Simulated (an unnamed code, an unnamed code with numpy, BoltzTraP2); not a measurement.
# NaGdS2: gap and masses at several levels of theory

Which level of theory is worth its cost for the band edges of NaGdS2?

Main program and level: unnamed code; DFT PBEsol+U, scalar-relativistic, plane waves, PAW, in the first sound run; inputs show where later runs differ.

Report form: the programs' logs are mostly left out.

## 1. Set-up

It takes space group R-3m (No. 166, trigonal). The conventional cell has a = 4.014 Å, b = 4.014 Å, c = 19.878 Å, α = 90.00°, β = 90.00°, γ = 120.00°. Nearest to Na lie 6 S at 2.93 Å. Nearest to Gd lie 6 S at 2.77 Å. S has 3 Gd at 2.77 Å and 3 Na at 2.93 Å nearest. Farther neighbours and most contacts between anions are not listed.

## 2. The cell as tabulated

The cell keeps its given size, so that the results do not carry the functional's error in volume. The ions relax in it.

Input file input.yaml:

```yaml
crystal:
  lattice:
    - [2.0069, 1.158684, 6.626]
    - [-2.0069, 1.158684, 6.626]
    - [0.0, -2.317369, 6.626]
  atoms:
    - { symbol: Na, position: [1.0, 0.0, 0.0] }
    - { symbol: Gd, position: [0.5, 0.5, 0.5], spin: 7.68 }
    - { symbol: S, position: [0.24332, 0.24332, 0.24332] }
    - { symbol: S, position: [0.75668, 0.75668, 0.75668] }
kpoints:
  mp_grid: { grid: [9, 9, 9] }
hamiltonian:
  xc: pbesol
  hubbard: { sites: [{ species: Gd, l: f, u_eff: 6.0 }] }
scf:
  occupations: { method: gaussian, width: 0.02 }
output:
  forces: true
  stress: true
  eigenvalues: true
  populations: true
  write_density: true
  write_potential: true
  elf: true
  volumetric_format: npy
magnetization:
  spin_polarized: true
relax:
  adjacent_minimum: "off"
  f_tol: 0.001
  max_steps: 60
```

Run with:

```console
> dft run input.yaml --threads 2 --pin off --max-ram 5120MiB --backend cpu --events-out ev --progress --plain --runs-dir out
```

Wall time 22 s (2 threads of AMD EPYC 9R45, shared host); peak memory 0.86 GiB.

Step by step:

| step | energy less that of the first step (eV) | largest force component (eV/Å) |
| --- | --- | --- |
| 1 | 0.0000 | 0.1207 |
| 2 | 0.0010 | 0.1506 |
| 3 | -0.0018 | 0.0012 |
| 4 | -0.0018 | 0.0012 |
| 5 | -0.0018 | 0.0000 |

Relaxation step 2 was tried and not accepted.

The run keeps the 12 symmetry operations that it works with, so distortions that break them were not tested.

The atoms that moved most (Å):

| atom | dx | dy | dz | length |
| --- | --- | --- | --- | --- |
| S3 | 0.000 | 0.000 | -0.015 | 0.015 |
| S4 | 0.000 | 0.000 | 0.015 | 0.015 |

The relaxed structure:

```cif
data_structure
_symmetry_space_group_name_H-M 'P 1'
_symmetry_Int_Tables_number 1
_cell_length_a 7.0195
_cell_length_b 7.0195
_cell_length_c 7.0195
_cell_angle_alpha 33.225
_cell_angle_beta 33.225
_cell_angle_gamma 33.225
_cell_volume 92.45
loop_
_atom_site_label
_atom_site_type_symbol
_atom_site_fract_x
_atom_site_fract_y
_atom_site_fract_z
_atom_site_occupancy
Na1 Na 0.00000 0.00000 0.00000 1
Gd2 Gd 0.50000 0.50000 0.50000 1
S3 S 0.24256 0.24256 0.24256 1
S4 S 0.75744 0.75744 0.75744 1
```

This step gave:

| Quantity | Value |
| --- | --- |
| free energy | -12480.8788 eV |
| magnetization | 7.000 μB |
| absolute magnetization | 7.183 μB |
| site moments | -0.002562, 6.977, -0.03669, -0.03669 μB |
| pressure | -0.9619 GPa |
| energy per atom | -3120.2197 eV |
| volume per atom | 23.11 Å³ |
| gap by spin | 1.904, 2.548 eV |
| VBM k | 0, 0, 0 |
| CBM k | 0.1111, -0.4444, -0.4444 |
| gap on the ground-state mesh | 1.904 eV |
| direct gap on the ground-state mesh | 2.686 eV |

From the first step to the last the energy fell by 0.002 eV, and the largest move was 0.015 Å (S3 and 1 other atom alike).

## 3. Effective masses

Central differences along 13 directions give the curvature at each extremum. Two step lengths are used, which the caption names.

Input file input.yaml:

```yaml
crystal:
  lattice:
    - [2.0069000676, 1.1586841276, 6.6260000291]
    - [-2.0069000676, 1.1586841276, 6.6260000291]
    - [0.0, -2.3173687552, 6.6259999417]
  atoms:
    - { symbol: Na, position: [1.0, 0.0, 0.0] }
    - { symbol: Gd, position: [0.5, 0.5, 0.5], spin: 7.68 }
    - { symbol: S, position: [0.242561256, 0.242561256, 0.242561256] }
    - { symbol: S, position: [0.757438744, 0.757438744, 0.757438744] }
kpoints:
  mp_grid: { grid: [9, 9, 9] }
hamiltonian:
  xc: pbesol
  hubbard: { sites: [{ species: Gd, l: f, u_eff: 6.0 }] }
scf:
  occupations: { method: gaussian, width: 0.01 }
  n_extra_bands: 10
output:
  eigenvalues: true
  populations: true
  eigenstates:
    kpoints:
      - [0.0, -0.5, -0.5]
      - [0.002555265, -0.502555265, -0.5]
      - [0.001475282, -0.498524718, -0.502950566]
      - [0.008436485, -0.491563515, -0.491563515]
      - [0.002850027, -0.500763663, -0.502086365]
      - [0.000763663, -0.502850027, -0.497913635]
      - [0.007772341, -0.495841349, -0.494034504]
      - [-0.004158651, -0.507772341, -0.505965496]
      [... 98 more points cut here ...]
magnetization:
  spin_polarized: true
checkpoint:
  read: start.run
  write: ck
  compress: false
  write_wavefunctions: false
  write_every: 100000
```

The job ended after 7.2 s (2 threads; peak memory 0.76 GiB).

This step gave:

- free energy: -12480.8789 eV
- gap: 1.873 eV
- least direct gap at the extrema: 2.672 eV

Principal masses from central differences at 0.008 and 0.03 1/Å; none where several bands meet, where no mass tensor could be fitted or where the gap at the point is too small for a parabola. Band extrema:

| band | point | k1 | k2 | k3 | valleys in the zone | degeneracy | E - E_VBM (eV) | direct gap there (eV) | m1 (m_e) | m2 (m_e) | m3 (m_e) | DOS mass of one valley (m_e) | conductivity mass (m_e) | non-parabolicity (1/eV) |
| --- | --- | --- | --- | --- | --- | --- | --- | --- | --- | --- | --- | --- | --- | --- |
| conduction | F | 0 | -0.5 | -0.5 | 3 | 1 | 1.873 | 2.672 | 0.294 | 0.465 | 1.84 | 0.632 | 0.492 | - |
| valence | Γ | 0 | 0 | 0 | 1 | 2 | 0 | 3.053 | - | - | - | - | - | - |

The refined gap is 1.873 eV, 31 meV under the value on the ground-state mesh, which misses an extremum. Spin–orbit coupling is left out, and with these heavy atoms it can move the edges and change the masses.

## 4. Self-consistent run, BLYP+U

This step: DFT BLYP+U, scalar-relativistic, plane waves, PAW (unnamed code).

input.yaml, the sections that differ from step 3:

```yaml
hamiltonian:
  xc: blyp
  hubbard: { sites: [{ species: Gd, l: f, u_eff: 6.0 }] }
scf:
  occupations: { method: gaussian, width: 0.01 }
output:
  forces: true
  stress: true
  eigenvalues: true
  populations: true
# crystal, kpoints, magnetization: as in step 3
# checkpoint: removed
```

The job ended after 7.5 s (2 threads; peak memory 0.83 GiB; 14 s of CPU time).

This step gave:

| Item | Value |
| --- | --- |
| free energy | -12663.5289 eV |
| absolute magnetization | 7.153 μB |
| site moments | -0.002024, 6.972, -0.03098, -0.03098 μB |
| pressure | 4.084 GPa |
| energy per atom | -3165.8822 eV |
| gap by spin | 2.098, 2.732 eV |
| gap on the ground-state mesh | 2.098 eV |
| direct gap on the ground-state mesh | 2.845 eV |

At this level the gap is 2.10 eV on the k-mesh of the self-consistent run, which can miss the band edges. The cell carries a net spin moment of 7.00 μB and an absolute one of 7.15 μB.

## 5. Effective masses, BLYP+U

Input file input.yaml:

```yaml
crystal:
  lattice:
    - [2.0069000676, 1.1586841276, 6.6260000291]
    - [-2.0069000676, 1.1586841276, 6.6260000291]
    - [0.0, -2.3173687552, 6.6259999417]
  atoms:
    - { symbol: Na, position: [1.0, 0.0, 0.0] }
    - { symbol: Gd, position: [0.5, 0.5, 0.5], spin: 7.67 }
    - { symbol: S, position: [0.242561256, 0.242561256, 0.242561256] }
    - { symbol: S, position: [0.757438744, 0.757438744, 0.757438744] }
kpoints:
  mp_grid: { grid: [9, 9, 9] }
hamiltonian:
  xc: blyp
  hubbard: { sites: [{ species: Gd, l: f, u_eff: 6.0 }] }
scf:
  occupations: { method: gaussian, width: 0.01 }
  n_extra_bands: 10
output:
  eigenvalues: true
  populations: true
  eigenstates:
    kpoints:
      - [0.0, -0.5, -0.5]
      - [0.002555265, -0.502555265, -0.5]
      - [0.001475282, -0.498524718, -0.502950566]
      - [0.008436485, -0.491563515, -0.491563515]
      - [0.002850027, -0.500763663, -0.502086365]
      - [0.000763663, -0.502850027, -0.497913635]
      - [0.007772341, -0.495841349, -0.494034504]
      - [-0.004158651, -0.507772341, -0.505965496]
      [... 98 more points cut here ...]
magnetization:
  spin_polarized: true
checkpoint:
  read: start.run
  write: ck
  compress: false
  write_wavefunctions: false
  write_every: 100000
```

Wall time 7.1 s (2 threads); peak memory 0.78 GiB.

This step gave:

```
gap                             : 2.067 eV
least direct gap at the extrema : 2.830 eV
```

Principal masses from central differences at 0.008 and 0.03 1/Å; none where several bands meet, where no mass tensor could be fitted or where the gap at the point is too small for a parabola. Band extrema:

| band | point | k1 | k2 | k3 | valleys in the zone | degeneracy | E - E_VBM (eV) | direct gap there (eV) | m1 (m_e) | m2 (m_e) | m3 (m_e) | DOS mass of one valley (m_e) | conductivity mass (m_e) | non-parabolicity (1/eV) |
| --- | --- | --- | --- | --- | --- | --- | --- | --- | --- | --- | --- | --- | --- | --- |
| conduction | F | 0 | -0.5 | -0.5 | 3 | 1 | 2.067 | 2.83 | 0.318 | 0.511 | 1.91 | 0.677 | 0.534 | - |
| valence | Γ | 0 | 0 | 0 | 1 | 2 | 0 | 3.151 | - | - | - | - | - | - |

The gap goes from 1.87 eV at the first level to 2.07 eV.

## 6. The levels side by side

This step: a comparison of the levels above (unnamed code with numpy post-processing).

Conductivity masses. Electrons: from the curvature at the edge. Holes: thermal values at 300 K, over all valleys and branches. CPU times add up the ground-state, band and mass runs of each level on shared hosts; where the first level's ground state is a relaxation, they do not compare like with like.

| level | gap (eV) | VBM | CBM | electron conductivity mass (mₑ) | hole conductivity mass (mₑ) | CPU (s) |
| --- | --- | --- | --- | --- | --- | --- |
| PBEsol+U, PAW | 1.873 | Γ | F | 0.492 | 1.05 | 100 |
| BLYP+U, PAW | 2.067 | Γ | F | 0.534 | 1.12 | 69 |

## 7. Results

```json
{
  "PBEsol+U, PAW": "gap 1.87 eV, Γ to F, electron conductivity mass 0.492 mₑ",
  "BLYP+U, PAW": "gap 2.07 eV, Γ to F, electron conductivity mass 0.534 mₑ"
}
```

In words: The electron mass stays between 0.492 and 0.534 mₑ. At the common cell the levels leave pressures from -1.0 to 4.1 GPa; each relaxed on its own would give another gap. No level here holds exact exchange; they are semilocal, with or without a Hubbard U, and such functionals tend to give gaps that are too small, so their spread is no measure of the error. All levels share one cell, so the differences come from the level of theory, with the cutoffs and files that go with it.

[Launcher and loader lines and one remark on files are left out of these logs.]

[Logs are printed without paths, hosts, clocks, repeated set-up lines and the standing remarks that a program may print on its own settings, such as how far it seeks lower states.]

[Hosts, paths, dates, database ids (printed as entryN), source tags and the programs' standing remarks are cut or masked in the printed files.]
